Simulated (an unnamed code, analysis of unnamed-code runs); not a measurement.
# AlN (P6_3mc): C_N, q = 0, part 2 of 2

How does the lattice of AlN (P6_3mc) respond to C_N at charge 0, and which states lie at the filling edge? The model is a cell of 96 host atoms with 1 N taken out and 1 C put in.

unnamed code; plane-wave PAW DFT, r2SCAN; relaxation and single points of a defect supercell.

So far: Set-up; Relaxation, r2SCAN.

### 3. Single point

Level of this step: plane-wave PAW DFT, r2SCAN; single point of a neutral defect supercell on the structure relaxed with r2SCAN (unnamed code).

This run also reports how far each state near the gap is spread, and the spin density at the nuclei.

q0_M1.point/input.yaml reads:

```yaml
crystal:
  checkpoint: "../q0_M1.relax_smeared.run"
  host: checkpoint
basis:
  ecutwfc: 500
  xc_grid: 2
hamiltonian:
  xc: r2scan
kpoints:
  mp_grid: { grid: [1, 1, 1] }
magnetization:
  spin_polarized: true
  initial_magnetization: 1
  spin_locking: { lock_magnetization: hard }
scf:
  occupations: { method: fermi_dirac, width: 0.01 }
  max_iter: 100
output:
  forces: true
  eigenvalues: true
  charged_corrections:
    epsilon: [4.5, 4.5, 4.73]
    static_epsilon: [8.21, 8.21, 9.77]
    defect_position: [0.5, 0.666667, 0.4395]
  eigenstates: { localisation: true }
  populations: true
  efg: {}
  band_densities: [{ bands: [v1, v1] }, { bands: [c1, c1] }]
  write_density: true
  write_potential: true
  volumetric_format: npy
checkpoint:
  read: "../q0_M1.relax_smeared.run"
  write: "../q0_M1.point.run"
  compress: false
  write_wavefunctions: false
  write_every: 100000
```

The run is started by

```bash
dft run input.yaml --threads 4 --pin off --max-ram 7536MiB --backend cpu --events-out ev --progress --plain --runs-dir out
```

Numbers of over 12 decimals in the logs are rounded to 6 here.

What it wrote:

```text
[...]
crystal.checkpoint: the structure is that of <dir>, a `relax` run, at its step 16: its result, under r2scan at a charge of 0 e; 96 atoms read, 0 with a starting moment; crystal.structure_sha256 for this input is
[...]
Crystal: 96 atoms, lattice volume = 998.726 Å³
Basis set: ecut = 500 eV, 25387 PW (Γ), exchange–correlation on 160×160×150 points (8 copies of the dense FFT grid, shifted against one another)
Bands: 288, of which v1, the nominal top of the filled ones, is band 192 counted from 1 (191 counted from 0)
Symmetry: 1 space group operations
[...]
k-points: 1
[...]
Stability of the state it starts from, as read at its close in the collinear treatment: not read, because the mixer in use, unlike msr1, does not test its closes by its own steps (another_mixer); its run was given moments
Starting moments: Σ|m| = 1 μB on 96 of 96 sites; this step starts from the density that it was given
[...]
SCF iter   1: F=—  HF=-44428.647148 eV  |F-HF|=—  |Δ(HF+E_count)|=         —  Δρ=4.22e-7 (↑3.78e-7 ↓4.22e-7)  dr2=4.55e-9  dr2_τ=2.82e-11  dr2_m=7.48e-11  M=1.000 μB ∫|m|=1.171 μB  β_m=1.20  ethr=3.77e-12  ⟨swp⟩=3.5  Hψ=1343  notcnv=0
[...]
SCF iter   2: F=-44428.647148 eV  HF=-44428.647148 eV  |F-HF|=7.35e-10  |Δ(HF+E_count)|=  9.60e-10  Δρ=3.34e-7 (↑2.89e-7 ↓3.34e-7)  dr2=2.93e-9  dr2_τ=1.58e-11  dr2_m=3.57e-11  M=1.000 μB ∫|m|=1.171 μB  ethr=1.19e-12  ⟨swp⟩=5.0  Hψ=2022  notcnv=0
SCF 1 converged in 2 iterations: F = -44428.647148 eV  dr2 = 2.93e-9
[...]
this state was not tested for a lower state beside it, because the mixer in use, unlike msr1, does not test its closes by its own steps (another_mixer; see scf.mixing.algorithm and scf.lower_state_search)
SCF converged after 2 iterations
Magnetization: 1.0000 μB (192.0000 up, 191.0000 down)
Absolute magnetization: 1.1749 μB (∫|ρ↑−ρ↓|, with the PAW one-centre terms)
[...]
Per-site moments (μB) at R_I (Å): [(-2.4746378834028373e-6, 0.778218), (2.221341647064467e-5, 0.778429), (-0.00016891, 0.779280), [... 93 left out ...]
Free energy (F): -44428.647148 eV
[...]
Internal energy: -44428.647148 eV  (E = F + TS)
E sigma→0 (E₀):  -44428.647148 eV
Fermi energy:    7.774766 (↑ 9.490515, ↓ 7.774766) eV
[...]
--- Forces (eV/Å), atoms counted from 1 ---
  atom   1  Al     0.00053757    -0.00198919     0.00045546
  atom   2  Al     0.00015435     0.00068003     0.00238102
  [... 27 atoms left out ...]
  atom  30  Al     0.00208263     0.00086125    -0.00057489
  [... 2 atoms left out ...]
  atom  33  N     -0.00171025     0.00030543     0.00374523
  [... 39 atoms left out ...]
  atom  73  Al     0.00291876    -0.00383572    -0.00284744
  [... 2 atoms left out ...]
  atom  76  Al    -0.00060600     0.00363635     0.00330863
  atom  77  Al    -0.00012114     0.00081600    -0.00004107
  [... 1 atom left out ...]
  atom  79  N     -0.00164865    -0.00104709    -0.00009853
  [... 2 atoms left out ...]
  atom  82  C      0.00232423    -0.00831593    -0.00217611
  [... 2 atoms left out ...]
  atom  85  Al    -0.00061960     0.00116433    -0.00029032
  [... 5 atoms left out ...]
  atom  91  N     -0.00311657    -0.00096186     0.00319500
  atom  92  N      0.00029328    -0.00361744    -0.00017013
  [... 4 atoms left out ...]
  max |Σ_I F_I| component: 1.40e-2 eV/Å
--- PAW observables at the nuclei: V_zz in 10²¹ V/m², potentials from the cell's mean, atoms counted from 1 ---
  [... 58 lines on atoms farther from the defect left out ...]
  atom  30  Al V_zz =    -1.570948   η = 0.4547   by run symmetry: allowed
            electrostatic potential = -1231.410211 V   contact ρ = 10064.120648 e/Å³   contact ρ_s (e/Å³): all electrons -0.160076, valence -0.151600
  [... 4 lines on atoms farther from the defect left out ...]
  atom  33  N  V_zz =    +0.932783   η = 0.4073   by run symmetry: allowed
[...]
atom  73  Al V_zz =    +2.647775   η = 0.2802   by run symmetry: allowed
[...]
atom  76  Al V_zz =    +1.371133   η = 0.3351   by run symmetry: allowed
[...]
atom  77  Al V_zz =    +1.369846   η = 0.3770   by run symmetry: allowed
[...]
atom  79  N  V_zz =    -0.265445   η = 0.9945   by run symmetry: allowed
[...]
atom  82  C  V_zz =    +5.823095   η = 0.0017   by run symmetry: allowed
[...]
atom  85  Al V_zz =    +1.010838   η = 0.1983   by run symmetry: allowed
[...]
atom  91  N  V_zz =    +0.591007   η = 0.4116   by run symmetry: allowed
[...]
atom  92  N  V_zz =    +0.568304   η = 0.4313   by run symmetry: allowed
[...]
--- Band table (eV) ---
[...]
--- Löwdin populations: 96 sites ---
  site symbol       q [e]    m [muB]
     0     Al      1.8475    -0.0001
     1     Al      1.8448     0.0001
  [... 27 atoms left out ...]
    29     Al      1.8979    -0.0158
  [... 2 atoms left out ...]
    32      N      6.0574     0.0699
  [... 39 atoms left out ...]
    72     Al      1.8677     0.0502
  [... 2 atoms left out ...]
    75     Al      1.8945    -0.0039
    76     Al      1.8948    -0.0045
  [... 1 atom left out ...]
    78      N      6.0761     0.0235
  [... 2 atoms left out ...]
    81      C      5.0566     0.6575
  [... 2 atoms left out ...]
    84     Al      1.8390    -0.0048
  [... 5 atoms left out ...]
    90      N      6.0611     0.0601
    91      N      6.0617     0.0589
  [... 4 atoms left out ...]
  spilling = 0.008795 (of n_electrons = 383.000000)
--- Band densities, each state counted as filled ---
  window                                       electrons  max residual (eV)  cut levels
  bands: [v1, v1]                    1.000000 + 1.000000             2.5e-5           0
  bands: [c1, c1]                    1.000000 + 1.000000             4.5e-6           0
```

The job ended after 42 s (4 threads of Intel Xeon Platinum 8259CL at 2.50GHz (Skylake/Cascade Lake), shared host; peak memory 2.4 GiB).

States next to the filling edge at the first k-point, on the run's own zero (eigenstates.tsv). The participation number counts the atoms that a state is spread over, of 96; bands count from 0.

| spin | band | energy (eV) | occupation | participation | largest share on | share |
| --- | --- | --- | --- | --- | --- | --- |
| down | 185 | 6.358 | 1.00 | 42.8 | N45 | 0.05 |
| down | 186 | 6.611 | 1.00 | 51.2 | N22 | 0.03 |
| down | 187 | 6.615 | 1.00 | 52.0 | N48 | 0.03 |
| down | 188 | 6.845 | 1.00 | 53.7 | N11 | 0.03 |
| down | 189 | 7.244 | 1.00 | 5.4 | C82 | 0.41 |
| down | 190 | 7.263 | 1.00 | 5.6 | C82 | 0.40 |
| down | 191 | 8.285 | 0.00 | 4.1 | C82 | 0.48 |
| down | 192 | 11.870 | 0.00 | 94.4 | N94 | 0.01 |
| down | 193 | 12.622 | 0.00 | 89.4 | Al66 | 0.02 |
| down | 194 | 12.624 | 0.00 | 89.8 | Al42 | 0.02 |
| down | 195 | 12.906 | 0.00 | 79.9 | Al50 | 0.02 |
| up | 186 | 6.556 | 1.00 | 30.1 | C82 | 0.14 |
| up | 187 | 6.596 | 1.00 | 48.2 | C82 | 0.04 |
| up | 188 | 6.637 | 1.00 | 34.1 | C82 | 0.12 |
| up | 189 | 6.960 | 1.00 | 31.1 | C82 | 0.13 |
| up | 190 | 7.088 | 1.00 | 6.3 | C82 | 0.37 |
| up | 191 | 7.122 | 1.00 | 7.6 | C82 | 0.33 |
| up | 192 | 11.858 | 0.00 | 94.5 | N94 | 0.01 |
| up | 193 | 12.616 | 0.00 | 89.7 | Al66 | 0.02 |
| up | 194 | 12.619 | 0.00 | 90.0 | Al42 | 0.02 |
| up | 195 | 12.901 | 0.00 | 74.5 | Al73 | 0.02 |
| up | 196 | 12.906 | 0.00 | 89.9 | Al29 | 0.02 |

Under r2SCAN at the zone centre alone, the highest filled state is spin down, spread over 6 of 96 atoms, and the lowest empty one, 1.02 eV above it, is spin down, spread over 4 of 96 atoms.

Löwdin populations of the atoms near the centre, and their excess over far atoms of the same element, which can also hold differences between inequivalent host sites (the log counts sites from 0):

| atom | distance from the centre (Å) | electrons | excess |
| --- | --- | --- | --- |
| C82 | 0.07 | 5.057 | - |
| Al76 | 1.94 | 1.895 | 0.048 |
| Al77 | 1.95 | 1.895 | 0.048 |
| Al73 | 1.95 | 1.868 | 0.021 |
| Al30 | 1.97 | 1.898 | 0.051 |
| N33 | 3.04 | 6.057 | -0.025 |
| Al85 | 3.05 | 1.839 | -0.008 |
| N91 | 3.06 | 6.061 | -0.021 |

The largest moments in the atoms' spheres: C82 0.37, N33 0.05, N91 0.05, N92 0.05, Al73 0.02, N80 0.02 μB.

Contact couplings A = (2/3) μ0 ge μB gN μN ρs / (2S h), for each element's most abundant magnetic isotope:

| atom | isotope | distance from the centre (Å) | contact spin density (e/Å³) | A (MHz) |
| --- | --- | --- | --- | --- |
| Al73 | 27Al | 1.95 | 0.353 | 60.9 |
| C82 | 13C | 0.07 | 0.260 | 43.3 |
| Al30 | 27Al | 1.97 | -0.160 | -27.6 |
| Al77 | 27Al | 1.95 | -0.0644 | -11.1 |
| Al76 | 27Al | 1.94 | -0.0580 | -10.0 |
| Al42 | 27Al | 4.75 | 0.0477 | 8.2 |
| N33 | 14N | 3.04 | 0.165 | 7.9 |
| N91 | 14N | 3.06 | 0.132 | 6.3 |
| N92 | 14N | 3.07 | 0.129 | 6.2 |
| Al89 | 27Al | 4.76 | 0.0264 | 4.6 |

Spin density in the ac plane at fractional y = 0.667, through the centre, with atoms of Al and N and C within 0.45 Å of it.

Ten even steps from '0' (-0.01 e/Å³) to '9' (0.48 e/Å³), each cell a mean:
```
000000000000000000000000000000
000000000000000000000000000000
000000000000000000000000000000
000000000000000000000000000000
000000000000000000000000000000
000000000000000000000000000000
000000000000000000001100000000
000000000000000000011000000000
000000000000000000011000000000
000000000000000000000000000000
000000000000001210000000000000
000000000000014742000000000000
000000000000003941000000000000
000000000000015600000000000000
000000000000026720000000000000
000000000000013320000000000000
000000000000001100000000000000
000000000000000000000000000000
000000000000000000000000000000
000000000000000000000000000000
000000000000000000000000000000
000000000000000000000000000000
000000000000000000000000000000
000000000000000000000000000000
```
Columns run along a (10.8 Å), rows up along c (10.0 Å). Atoms in or near the plane, at fractional coordinates: Al at (0.00, 0.25), Al at (0.17, 0.50), N at (0.17, 0.19), N at (0.00, 0.44), Al at (0.00, 0.75), Al at (0.17, 0.00), N at (0.17, 0.69), N at (0.00, 0.94), Al at (0.50, 0.24), Al at (0.67, 0.50), N at (0.67, 0.19), C at (0.50, 0.45), Al at (0.50, 0.75), Al at (0.67, 0.00) and more.

Electrostatic potential energy in the ac plane at fractional y = 0.667, through the centre, with atoms of Al and N and C within 0.45 Å of it. With pseudopotentials it is smooth inside the atoms' cores, unlike the true potential.

Ten even steps from '_' (-44 eV) to '@' (11 eV), each cell a mean:
```
__==##**##%%**##@@@@@@@@@@##::__==##**##%%**##%%@@@@@@@@##..
__::%%##****##%%@@@@@@@@@@**____::####******%%@@@@@@@@@@**__
--**@@@@%%%%@@@@@@@@@@@@@@%%++--**@@@@%%%%%%@@@@@@@@@@@@%%++
##%%@@@@@@@@@@@@@@@@@@@@@@%%%%##%%@@@@@@@@@@@@@@@@@@@@@@%%%%
##**##@@@@@@@@@@@@@@@@@@%%##******%%@@@@@@@@@@@@@@@@@@%%##**
%%####%%%%##%%@@@@@@@@@@%%**##%%####%%%%##%%@@@@@@@@@@%%**##
%%**##**::__==%%@@@@@@@@%%**##%%**####::__==%%@@@@@@@@%%**##
**##%%**____::%%@@@@@@@@@@##****##%%**____::%%@@@@@@@@@@##**
%%@@@@%%++==##@@@@@@@@@@@@@@%%%%%%@@%%++==**@@@@@@@@@@@@@@%%
@@@@@@%%%%##%%@@@@@@@@@@@@@@@@@@@@@@@@%%##%%@@@@@@@@@@@@@@@@
@@@@%%##******##@@@@@@@@@@@@@@@@@@@@##******##%%@@@@@@@@@@@@
##%%%%**%%%%##**%%@@@@@@@@@@##**%%%%**##%%##**%%@@@@@@@@@@%%
__--##**##%%**##@@@@@@@@@@##____--######%%##**%%@@@@@@@@##::
__::%%##****##%%@@@@@@@@@@**____--%%%%******%%@@@@@@@@@@**__
==**@@@@%%%%@@@@@@@@@@@@@@%%**++##@@@@%%%%%%@@@@@@@@@@@@%%++
##%%@@@@@@@@@@@@@@@@@@@@@@%%%%##%%@@@@@@@@@@@@@@@@@@@@@@%%%%
##**##@@@@@@@@@@@@@@@@@@%%##******##@@@@@@@@@@@@@@@@@@%%##**
%%####%%%%##%%@@@@@@@@@@%%**##%%####%%%%##%%@@@@@@@@@@%%**##
%%**##**::__==%%@@@@@@@@%%**##%%######::__==%%@@@@@@@@%%**##
**##%%**____::%%@@@@@@@@@@##******%%**____::%%@@@@@@@@@@##**
%%@@@@%%++==##@@@@@@@@@@@@@@%%%%%%@@%%++--**@@@@@@@@@@@@@@%%
@@@@@@%%####%%@@@@@@@@@@@@@@@@@@@@@@%%%%##%%@@@@@@@@@@@@@@@@
@@@@%%##******##@@@@@@@@@@@@@@@@@@%%##******##@@@@@@@@@@@@@@
##%%%%**%%%%##**%%@@@@@@@@@@%%##%%%%**##%%##**%%@@@@@@@@@@%%
```
Columns run along a (10.8 Å; values clipped at the 3rd and 97th percentile), rows up along c (10.0 Å). Atoms in or near the plane, at fractional coordinates: Al at (0.00, 0.25), Al at (0.17, 0.50), N at (0.17, 0.19), N at (0.00, 0.44), Al at (0.00, 0.75), Al at (0.17, 0.00), N at (0.17, 0.69), N at (0.00, 0.94), Al at (0.50, 0.24), Al at (0.67, 0.50), N at (0.67, 0.19), C at (0.50, 0.45), Al at (0.50, 0.75), Al at (0.67, 0.00) and more.

Valence density in the ac plane at fractional y = 0.667, through the centre, with atoms of Al and N and C within 0.45 Å of it. It is the smooth field of the valence electrons, not physical close to the nuclei.

Ten even steps from '_' (0.0 e/Å³) to '@' (3.5 e/Å³), each cell a mean:
```
%%**::__________________..--##%%**::__________________..--##
@@##::__________________..--%%@@##::__________________..--%%
**--..____________________::==**--..____________________::==
....________________________......________________________..
____________________________________________________________
______..::--::______________________..::--::________________
____..--##%%++::__________________..--##%%++::______________
____..==%%@@**::__________________..==%%@@**::______________
______::==**--..____________________::==**--..______________
________......________________________......________________
____________________________________________________________
--::..____________________..::::....____________________..::
@@**::__________________..::====--::..________________..--##
@@##::__________________..::======::..________________..--%%
**--..____________________..::::::..____________________::==
....________________________......________________________..
____________________________________________________________
______..::--::______________________..::--::________________
____..--##%%++::__________________..--##%%++::______________
____..==%%@@**::__________________..==%%@@##::______________
______::==**--..____________________::==**--..______________
________......________________________..::..________________
____________________________________________________________
--::..____________________..::::::..____________________..::
```
Columns run along a (10.8 Å), rows up along c (10.0 Å). Atoms in or near the plane, at fractional coordinates: Al at (0.00, 0.25), Al at (0.17, 0.50), N at (0.17, 0.19), N at (0.00, 0.44), Al at (0.00, 0.75), Al at (0.17, 0.00), N at (0.17, 0.69), N at (0.00, 0.94), Al at (0.50, 0.24), Al at (0.67, 0.50), N at (0.67, 0.19), C at (0.50, 0.45), Al at (0.50, 0.75), Al at (0.67, 0.00) and more.

From the caveats of place-levels on the r2SCAN run of this state at the zone centre alone, each cut to its opening words:

- charge 0 (1 μB): its only k-point is the zone centre, where a defect's energies can be off by tenths of an eV or more
- charge 0 (1 μB): flagged: stability check not made

### 4. What came out

- charge: 0
- total moment: 1.00 μB, locked in the input
- energy gained in the first finished relaxation of this state as set up: 3.05 eV, from the randomly displaced start
- largest displacement from the ideal sites: 0.08 Å
- neighbours of C82: Al 1.92, Al 1.94, Al 1.94, Al 2.02, Al 2.98, N 3.02, N 3.02, N 3.05 Å
- move of C82 off its site: 0.07 Å
- highest filled state at the first k-point: spin down, spread over 6 of 96 atoms
- lowest empty state at the first k-point: 1.02 eV above it, spin down, spread over 4 of 96 atoms
- largest moment in an atom's sphere: 0.37 μB on C82
- largest contact hyperfine coupling: 61 MHz (27Al, Al73)

In words: At charge 0 the cell relaxes by 3.05 eV from its start (a figure that depends in part on that start) in its first finished relaxation; after the last one (r2SCAN) atoms stand up to 0.08 Å from the ideal sites; at the first k-point the highest filled state is spread over 6 of 96 atoms and the lowest empty one lies 1.02 eV above it. place-levels (r2SCAN) holds charge 0 at 1 μB, and puts (0/−1) at 1.23 eV above the valence top, with a gap of 4.88 eV. The energy fell by 3.045 eV from the randomly displaced start; against the sites as typed, Al30 ends farthest off, by 0.08 Å, once the mean shift is taken out. What this leaves open: sampling at the zone centre alone can move energies of charged and open-shell states by tenths of an eV or more in cells of this size; r2SCAN makes the gap too small and tends to spread out bound carriers.

[Logs are printed without paths, hosts, clocks, repeated set-up lines and the standing remarks that a program may print on its own settings, such as how far it seeks lower states.]

[Hosts, paths, dates, database ids (printed as entryN), source tags and the programs' standing remarks are cut or masked in the printed files.]

[A defect's name tells the site on which it was built; relaxed atoms can leave that site.]

[For some hosts the program warned that the k-mesh of the response run may be too coarse for force constants and the static dielectric constant; such warnings are not shown here.]
